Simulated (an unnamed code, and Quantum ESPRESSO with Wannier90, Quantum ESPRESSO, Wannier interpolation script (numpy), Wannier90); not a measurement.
# ZnPt in the unnamed code and in Quantum ESPRESSO with Wannier90

Aim: run one cell of ZnPt through two programs and see how far the Hall conductivities agree.

Main program and level: unnamed code, and Quantum ESPRESSO with Wannier90; PBE, plane waves, spinors with spin–orbit coupling; Wannier interpolation.

### 1. Set-up

Symmetry: P4/mmm, No. 123, tetragonal system. Conventional cell: a = 2.864 Å, b = 2.864 Å, c = 3.510 Å, α = 90.00°, β = 90.00°, γ = 90.00°. Nearest to Zn lie 8 Pt at 2.68 Å and 4 Zn at 2.86 Å. Nearest to Pt lie 8 Zn at 2.68 Å and 4 Pt at 2.86 Å. Farther neighbours are not listed.

The cell is taken from the Crystallography Open Database. 

### 2. SCF on spinors, the unnamed code

Without spin–orbit coupling the spin Hall conductivity of a non-magnetic crystal vanishes, so the run uses two-component states. It also sets the energy scale for the windows of the Wannier step. A path through the zone is solved too, as a test for the model.

Input file input.yaml:

```yaml
crystal:
  lattice:
    - [2.864, 0.0, 0.0]
    - [0.0, 2.864, 0.0]
    - [0.0, 0.0, 3.51]
  atoms:
    - { symbol: Zn, position: [0.5, 0.5, 0.5] }
    - { symbol: Pt, position: [0.0, 0.0, 0.0] }
kpoints:
  mp_grid: { grid: [7, 7, 6] }
  band_path:
    path:
      - [0.0, 0.0, 0.0]
      - [0.0, 0.5, 0.0]
      - [0.5, 0.5, 0.0]
      - [0.0, 0.0, 0.0]
      - [0.0, 0.0, 0.5]
      - [0.0, 0.5, 0.5]
    npoints: 15
scf:
  occupations: { method: fermi_dirac, width: 0.05 }
  n_extra_bands: 16
  max_iter: 120
  lower_state_search: "off"
hamiltonian:
  xc: pbe
  pseudopotentials: { kind: paw_fr, paw: { folder: soft_1 } }
magnetization:
  noncollinear: true
  spin_orbit: true
output:
  write_bands: true
  eigenvalues: true
checkpoint:
  write: ck
```

On the command line:

```console
$ dft run input.yaml --threads 4 --pin off --max-ram 9216MiB --backend cpu --events-out ev --progress --plain --runs-dir out
```

Numbers of over 12 decimals in the logs are rounded to 6 here.

Output:

```text
scf.n_extra_bands = 16 over 30 filled bands (N_el = 30.0): the run solves 46 bands
Engine: dft, x86_64-unknown-linux-gnu
Pseudopotentials: kind: paw_fr
Pseudopotential: Zn, paw, valence charge 12, recommended cutoff 420 eV (normal), soft_1/Zn.paw
Pseudopotential: Pt, paw, valence charge 18, recommended cutoff 420 eV (normal), soft_1/Pt.paw
Functional definition: PBE
  parameter kappa = 0.804
[...]
k-point 0: bands = [... 26 lower, 16.4728, 16.4728, 17.3016, 17.3016, 20.2675, 20.2675, 25.9293, 25.9293, ... 12 higher]
  k-point 1: bands = [... 26 lower, 16.2911, 16.2911, 17.2143, 17.2143, 18.6926, 18.6926, 26.6043, 26.6043, ... 12 higher]
  k-point 2: bands = [... 26 lower, 15.9091, 15.9091, 16.8510, 16.8510, 17.1048, 17.1048, 28.5806, 28.5806, ... 12 higher]
  k-point 39: bands = [... 26 lower, 17.5748, 17.5748, 20.7597, 20.7597, 20.9846, 20.9846, 22.3150, 22.3150, ... 12 higher]
[key lines of the parts left out:]
SCF converged after 8 iterations
Magnetization: |M| = 0.0000 μB,  M = (+0.0000, +0.0000, +0.0000) μB
Free energy (F): -15879.534838 eV
Fermi energy:    18.085540 eV
```

Run time: 9.7 s. Hardware: 4 threads of Intel Xeon Platinum 8488C (Sapphire Rapids), shared host; peak memory 0.61 GiB.

This step gave:

* Fermi energy: 18.09 eV

The run, held to time reversal, converged; its Fermi energy lies at 18.09 eV on this program's zero.

### 3. The Wannier set

Hall sums need up to millions of k-points, far too many to solve directly. Wannier functions carry the Hamiltonian from a coarse mesh to any point. States in the frozen window are kept exactly on the mesh, and the wide outer window gives the s and p orbitals states to project on.

Trial orbitals: Zn 4s, Zn 4p, Zn 3d, Pt 6s, Pt 6p and Pt 5d (36 spinor functions). The windows are counted from the Fermi energy of the run before: outer to 42.0 eV above it, frozen to 3.0 eV.

input.yaml, the sections that differ from step 2:

```yaml
kpoints:
  mp_grid: { grid: [7, 7, 6] }
checkpoint:
  read: ck
output:
  wannier:
    kmesh: [5, 5, 4]
    projections:
      - { species: Zn, l: s, shell: 4 }
      - { species: Zn, l: p, shell: 4 }
      - { species: Zn, l: d, shell: 3 }
      - { species: Pt, l: s, shell: 6 }
      - { species: Pt, l: p, shell: 6 }
      - { species: Pt, l: d, shell: 5 }
    seedname: w
    disentanglement:
      window: [7.4, 60.13]
      frozen_window: [7.4, 21.09]
      conv_tol: 1.0e-07
      mix: 1.0
    minimise: true
    stability_check: false
    conv_tol: 1.0e-05
    max_iter: 1500
    write_tb: true
# crystal, scf, hamiltonian, magnetization: as in step 2
```

Output:

```text
Zn: the file doesn't list 4p, so it is added from the neutral free atom; the dataset's partial waves leave at most 2.3e-4 of an orbital's norm unspanned inside its sphere
Pt: the file doesn't list 6p, so it is added from the neutral free atom; the dataset's partial waves leave at most 1.8e-2 of an orbital's norm unspanned inside its sphere
[...]
Crystal: 2 atoms, lattice volume = 28.791 Å³
[...]
WARN: <dir> 8498 periodic images of 7838 elements of H(R) lie 4.88e-4 to 1.95e-3 Å beyond their element's nearest image, near the 9.77e-4 Å window within which an element is shared among its images; whether they share it moves the interpolated H(k) by 6.8e-2 eV (Frobenius norm, root mean square over the Brillouin zone); at the model's own mesh points H(k) does not change
[key lines of the parts left out:]
SCF converged after 3 iterations
Magnetization: |M| = 0.0000 μB,  M = (+0.0000, +0.0000, +0.0000) μB
Free energy (F): -15879.534838 eV
Fermi energy:    18.085519 eV
```

The job ended after 17 s (4 threads; peak memory 0.86 GiB; 50 s of CPU time).

Read from the output:

```yaml
gauge_invariant_spread: 22.38 Å²
total_spread: 28.15 Å²
line_searches_of_the_spread: 391
subspace_iterations: 72
```

### 4. Sums over the zone

The spin Berry curvature peaks sharply where spin–orbit coupling splits states near the Fermi energy, so the sum is repeated on finer meshes, and a temperature smooths the occupation step.

A script picks the subspace from the projections, lowers the spread by a short descent, and takes spin and orbital operators from the orthonormalised projections. Pairs of states closer than 0.02 eV are damped in the spin and orbital sums (the key broadening serves the optics alone). Meshes are rounded to multiples of the Wannier mesh, and the results are averaged over the point group, which imposes its zeros and equalities. The tops of the windows are set anew from the energies on the Wannier mesh. 

Input file berry.in:

```
seed = w
model = projections
fermi_energy = 18.08554
temperature = 100
threads = 4
electrons = 22
meshes = 25 25 20  50 50 40  75 75 60
reduce_mesh = true
outer_window = 7.4 58.66
frozen_window = 7.4 21.09
subspace_iterations = 15
spread_steps = 150
start = atomic
broadening = 0.05
bands_file = bands.tsv
path = 0 0 0  0 0.5 0  0.5 0.5 0  0 0 0  0 0 0.5  0 0.5 0.5
check_window = 1.5
```

On the command line:

```console
$ python berry.py berry.in
```

Output:

```text
Wannier interpolation of Berry-phase quantities

 bands 80, functions 36, k-points 100 (5 5 4), neighbours 6
 states in the outer window: 64 to 70; frozen: 22 to 24
 subspace: Omega_I = 22.9792 A^2 after 15 iterations; least singular value of the projections 5.94e-02; spread descent 49 steps; share on the trial orbitals 0.9869
 total spread 37.6482 A^2
   n      centre (A)                     spread (A^2)
   1    1.4320    1.4320    1.7550     1.3291
   2    1.4320    1.4320    1.7550     1.3291
   3    1.4320    1.4320    1.7550     1.5128
   4    1.4320    1.4320    1.7550     1.5128
   5    1.4320    1.4320    1.7550     1.4798
   6    1.4320    1.4320    1.7550     1.4798
[...]
sums are averaged over 32 operations of the point group (16 with time reversal)
 Fermi level of the model for 22 electrons at 100 K: 17.9460 eV (-140 meV from the typed one)

 bands on the path within 1.5 eV of the Fermi level: miss against the run's own, r.m.s. 21.6 meV, largest 63 meV (436 levels)
 model ready after 17 s

 anomalous Hall conductivity at the Fermi level (S/cm)
   mesh            T = 0: yz          zx          xy    |  T: yz          zx          xy       seconds   points summed
   25   25   20          0.0         0.0         0.0  |         0.0         0.0         0.0      10.8     12500
   50   50   40          0.0         0.0         0.0  |         0.0         0.0         0.0      11.8     12600
   75   75   60          0.0         0.0         0.0  |         0.0         0.0         0.0      25.3     28800
 mesh 25 25 20: spin Hall z:xy x:yz y:zx     293.5     522.4     448.9; orbital    -130.5    -400.1     891.3; Nernst   0.000   0.000   0.000
 mesh 50 50 40: spin Hall z:xy x:yz y:zx     295.0     532.3     460.5; orbital    -136.8    -389.3     885.3; Nernst   0.000   0.000   0.000
 mesh 75 75 60: spin Hall z:xy x:yz y:zx     291.4     528.5     458.4; orbital    -140.4    -389.6     882.5; Nernst   0.000   0.000   0.000
 largest part removed by the averaging on the shifted mesh 25 25 20 (noise of model and mesh): ahc 0, shc 13, ohc 6

 at the Fermi level, T = 100 K: states below 22.000, density of states 0.478 /eV a cell
[...]
plasma energies xx yy zz (eV):    6.410    6.410    7.902
[...]
spin Hall conductivity ((hbar/e) S/cm); rows current, columns field
   x         0.0        0.0        0.0
             0.0        0.0      528.5
             0.0     -458.4        0.0
   y         0.0        0.0     -528.5
             0.0        0.0        0.0
           458.4        0.0        0.0
   z         0.0      291.4        0.0
          -291.4        0.0        0.0
             0.0        0.0        0.0
 orbital (atom-centred) Hall conductivity ((hbar/e) S/cm); rows current, columns field
   x         0.0        0.0        0.0
             0.0        0.0     -389.6
             0.0     -882.5        0.0
   y         0.0        0.0      389.6
             0.0        0.0        0.0
           882.5        0.0        0.0
   z         0.0     -140.4        0.0
           140.4        0.0        0.0
             0.0        0.0        0.0
[...]
done after 65 s
```

Run time: 65 s. Hardware: 4 threads; peak memory 0.44 GiB.

Counting electrons on the dense mesh moves the Fermi energy by -140 meV from the typed one; the mesh and smearing of the self-consistent run and the miss of the model all enter. All sums of the script use the moved value.

The model follows the run's bands within 1.5 eV of the Fermi energy to 22 meV r.m.s. and 63 meV at worst, inside the 50 and 400 meV that were set as limits.

On the meshes from coarse to fine the spin Hall component z:xy at 100 K reads 294, 295 and 291 (hbar/e) S/cm. The last step changes it by about 1 %, so at the Fermi energy the sum has settled for this model.

T = 100 K, mesh [75, 75, 60]. Table of spin Hall conductivity by shift of the Fermi energy, zero at the neutral filling; values in (hbar/e) S/cm:

| shift of the Fermi energy (eV) | z:xy | x:yz | y:zx |
| --- | --- | --- | --- |
| -1.50 | -37 | 909 | 1306 |
| -1.40 | 53.3 | 1100 | 1301 |
| -1.35 | 61.1 | 1208 | 1352 |
| -1.25 | 144 | 1335 | 1425 |
| -1.20 | 229 | 1322 | 1408 |
| -1.10 | 409 | 1303 | 1390 |
| -1.00 | 482 | 1196 | 1276 |
| -0.95 | 503 | 1133 | 1208 |
| -0.85 | 480 | 994 | 1032 |
| -0.75 | 410 | 865 | 870 |
| -0.70 | 393 | 814 | 810 |
| -0.60 | 371 | 735 | 718 |
| -0.55 | 362 | 704 | 681 |
| -0.45 | 342 | 648 | 617 |
| -0.35 | 323 | 604 | 564 |
| -0.30 | 313 | 586 | 544 |
| -0.20 | 301 | 555 | 506 |
| -0.10 | 293 | 537 | 478 |
| -0.05 | 296 | 531 | 467 |
| 0.00 | 291 | 528 | 458 |
| 0.05 | 290 | 529 | 455 |
| 0.10 | 298 | 527 | 453 |
| 0.20 | 286 | 517 | 453 |
| 0.30 | 237 | 491 | 440 |
| 0.35 | 217 | 472 | 432 |
| 0.45 | 181 | 449 | 420 |
| 0.55 | 152 | 421 | 405 |
| 0.60 | 138 | 413 | 401 |
| 0.70 | 116 | 387 | 384 |
| 0.75 | 102 | 379 | 381 |
| 0.85 | 88.8 | 358 | 365 |
| 0.95 | 65.7 | 342 | 359 |
| 1.00 | 63.8 | 332 | 349 |
| 1.10 | 44.1 | 318 | 344 |
| 1.20 | 42.2 | 305 | 332 |
| 1.25 | 30.6 | 298 | 329 |
| 1.35 | 26.3 | 289 | 324 |
| 1.40 | 20.4 | 280 | 317 |
| 1.50 | 16.4 | 274 | 316 |

### 5. SCF on spinors, Quantum ESPRESSO

The second program starts from the same cell.

Input file scf.in:

```
&control
  calculation = 'scf', prefix = 'w', outdir = './tmp', pseudo_dir = './pseudo'
/
&system
  ibrav = 0, nat = 2, ntyp = 2
  ecutwfc = 71
  occupations = 'smearing', smearing = 'fd', degauss = 0.003675
  nbnd = 55
  noncolin = .true., lspinorb = .true.
/
&electrons
  conv_thr = 1e-09, mixing_beta = 0.4, mixing_mode = 'plain', electron_maxstep = 100
/
CELL_PARAMETERS angstrom
 2.86400000 0.00000000 0.00000000
 0.00000000 2.86400000 0.00000000
 0.00000000 0.00000000 3.51000000
ATOMIC_SPECIES
 Zn 1.0 Zn.upf
 Pt 1.0 Pt.upf
ATOMIC_POSITIONS crystal
 Zn 0.50000000 0.50000000 0.50000000
 Pt 0.00000000 0.00000000 0.00000000
K_POINTS automatic
 7 7 6 0 0 0
```

On the command line:

```console
$ OMP_NUM_THREADS=1 mpirun -n 4 pw.x -nk 4 -in scf.in > scf.out
```

Output:

```text
[excerpt: banner, timings and solver notes left out]
Program PWSCF v.7.5 starts
     bravais-lattice index     =            0
     lattice parameter (alat)  =       5.4122  a.u.
     unit-cell volume          =     194.2897 (a.u.)^3
     number of atoms/cell      =            2
     number of atomic types    =            2
     number of electrons       =        38.00
     number of Kohn-Sham states=           55
[...]
Called by electrons:
     Called by c_bands:
     Called by *egterg:
     Called by h_psi:
     General routines
     Parallel routines
=------------------------------------------------------------------------------=
   JOB DONE.
=------------------------------------------------------------------------------=
=------------------------------------------------------------------------------=
   JOB DONE.
=------------------------------------------------------------------------------=
[key lines of the parts left out:]
!    total energy              =    -679.73457222 Ry
the Fermi energy is    20.2791 ev
convergence has been achieved in  10 iterations
```

This step gave:

| Property | Result |
| --- | --- |
| Fermi energy | 20.28 eV |

The run, held to time reversal, converged; its Fermi energy lies at 20.28 eV on this program's zero.

### 6. States on the Wannier mesh

This interface needs every point of a uniform mesh, without symmetry, and many empty states for the outer window.

Input file nscf.in:

```
&control
  calculation = 'nscf', prefix = 'w', outdir = './tmp', pseudo_dir = './pseudo', verbosity = 'low'
/
&system
  ibrav = 0, nat = 2, ntyp = 2
  ecutwfc = 71
  occupations = 'smearing', smearing = 'fd', degauss = 0.003675
  nbnd = 90
  noncolin = .true., lspinorb = .true.
  nosym = .true., noinv = .true.
/
&electrons
  conv_thr = 1e-09, mixing_beta = 0.4, mixing_mode = 'plain', electron_maxstep = 100, diago_full_acc = .true.
/
CELL_PARAMETERS angstrom
 2.86400000 0.00000000 0.00000000
 0.00000000 2.86400000 0.00000000
 0.00000000 0.00000000 3.51000000
ATOMIC_SPECIES
 Zn 1.0 Zn.upf
 Pt 1.0 Pt.upf
ATOMIC_POSITIONS crystal
 Zn 0.50000000 0.50000000 0.50000000
 Pt 0.00000000 0.00000000 0.00000000
K_POINTS crystal
100
 0.0000000000 0.0000000000 0.0000000000 0.01000000
 0.0000000000 0.0000000000 0.2500000000 0.01000000
 0.0000000000 0.0000000000 0.5000000000 0.01000000
 ... (the rest of the uniform mesh)
```

On the command line:

```console
$ OMP_NUM_THREADS=1 mpirun -n 4 pw.x -nk 4 -in nscf.in > nscf.out
```

Output:

```text
[excerpt: banner, timings and solver notes left out]
[banner, memory and clock lines left out]
     bravais-lattice index     =            0
     lattice parameter (alat)  =       5.4122  a.u.
     unit-cell volume          =     194.2897 (a.u.)^3
     number of atoms/cell      =            2
     number of atomic types    =            2
     number of electrons       =        38.00
     number of Kohn-Sham states=           90
     kinetic-energy cutoff     =      71.0000  Ry
     charge density cutoff     =     284.0000  Ry
[...]
Check: negative core charge=   -0.000003
     The potential is recalculated from file :
     ./tmp/w.save/charge-density
     Starting wfcs are   40 randomized atomic wfcs +   50 random wfcs
     Band Structure Calculation
     End of band structure calculation
     Number of k-points >= 100: set verbosity='high' to print the bands.
     the Fermi energy is    20.1230 ev
     (compare with:    20.2791 eV, computed in scf)
     XML data file, pseudopotentials, collected wavefunctions
```

### 7. Overlaps, projections and spin matrices

Overlaps between neighbouring points give spreads and the position operator; the spin matrices serve the spin current.

Input file pw2wan.in:

```
&inputpp
  outdir = './tmp', prefix = 'w', seedname = 'w'
  write_mmn = .true., write_amn = .true., write_spn = .true., spn_formatted = .true.
/
```

On the command line:

```console
$ OMP_NUM_THREADS=1 mpirun -n 4 pw2wannier90.x -in pw2wan.in > pw2wannier90.out
```

Output:

```text
[excerpt: banner, timings and solver notes left out]
[banner, memory and clock lines left out]
     Reading nscf_save data
     ./tmp/w.save/
     IMPORTANT: XC functional enforced from input :
     Exchange-correlation= PBE
                           (   1   4   3   4   0   0   0)
     Any further DFT definition will be discarded
     Please, verify this is what you really want
     Check: negative core charge=   -0.000003
     Reading collected, re-writing distributed wavefunctions
      Spin CASE ( non-collinear )
  Wannier mode is: standalone
  -----------------
[...]
0.500000    0.500000    0.612779  0  1  1    1.000000
[... cut ...]
  *** Compute  A projections
  Number of local k points =      100
  AMN calculated
  ---------------
  *** Compute  M
  ---------------
  Number of local k points =      100
  MMN calculated
  ------------------
  *** Compute  Spin
  ------------------
  Number of local k points =      100
  SPIN calculated
  *** Orbital terms are not computed
  *** SHC terms are not computed
  ----------------
  *** Write bands
  ----------------
  *** Plot info is not printed
  *** Parity info is not printed
  ------------
  *** Stop pp
  ------------
     Internal routines:
     Internal routines:
```

### 8. Wannier90

The subspace is chosen for smoothness across the zone with the frozen states kept; with no localisation steps the functions are the projections of the trial orbitals on that subspace.

Input file w.win:

```
num_wann = 36
num_bands = 74
exclude_bands = 1-16
dis_win_max = 62.5
dis_froz_max = 23.28
dis_num_iter = 100
dis_conv_tol = 1e-7
dis_mix_ratio = 0.8
num_iter = 0
conv_tol = 1e-6
conv_window = 4
num_print_cycles = 50
guiding_centres = true
spinors = true
spn_formatted = true
write_u_matrices = true
begin projections
f=0.500000,0.500000,0.500000:s;p;d
f=0.000000,0.000000,0.000000:s;p;d
end projections
begin unit_cell_cart
ang
 2.86400000 0.00000000 0.00000000
 0.00000000 2.86400000 0.00000000
 0.00000000 0.00000000 3.51000000
end unit_cell_cart
begin atoms_frac
Zn 0.50000000 0.50000000 0.50000000
Pt 0.00000000 0.00000000 0.00000000
end atoms_frac
mp_grid = 5 5 4
begin kpoints
 0.0000000000 0.0000000000 0.0000000000
 0.0000000000 0.0000000000 0.2500000000
 0.0000000000 0.0000000000 0.5000000000
 ... (the rest of the uniform mesh)
end kpoints
```

On the command line:

```console
$ OMP_NUM_THREADS=1 mpirun -n 4 wannier90.x w > wannier90.out
```

Output:

```text
[excerpt: banners, tables of k-points and intermediate centres left out]
                                    SYSTEM
                                    ------
                              Lattice Vectors (Ang)
                    a_1     2.864000   0.000000   0.000000
                    a_2     0.000000   2.864000   0.000000
                    a_3     0.000000   0.000000   3.510000
                   Unit Cell Volume:      28.79076  (Ang^3)
                        Reciprocal-Space Vectors (Ang^-1)
                    b_1     2.193850   0.000000   0.000000
[...]
 All done: wannier90 exiting
```

Numbers from this step:

```yaml
gauge_invariant_spread: 22.89 Å²
diagonal_spread: 3.94e-4 Å²
off_diagonal_spread: 18.71 Å²
total_spread: 41.61 Å²
```

Interpolated by postw90 (geninterp) along a path through the zone, the model misses the run's bands near the Fermi energy by 18 meV r.m.s. (56 meV at most).

[end of part 1 of 2]

[Logs and program files are shortened in this print: banners, set-up blocks, solver, clock and traceback lines can be left out without a mark of their own.]

[Logs are printed without paths, hosts, clocks, repeated set-up lines and the standing remarks that a program may print on its own settings, such as how far it seeks lower states.]

[Hosts, paths, dates, database ids (printed as entryN), source tags and the programs' standing remarks are cut or masked in the printed files.]

[Where a cell is said to come from a database of computed structures, the database is the Materials Project.]

[Lattice constants of own cells that a recipe calls measured were typed without a cited source.]
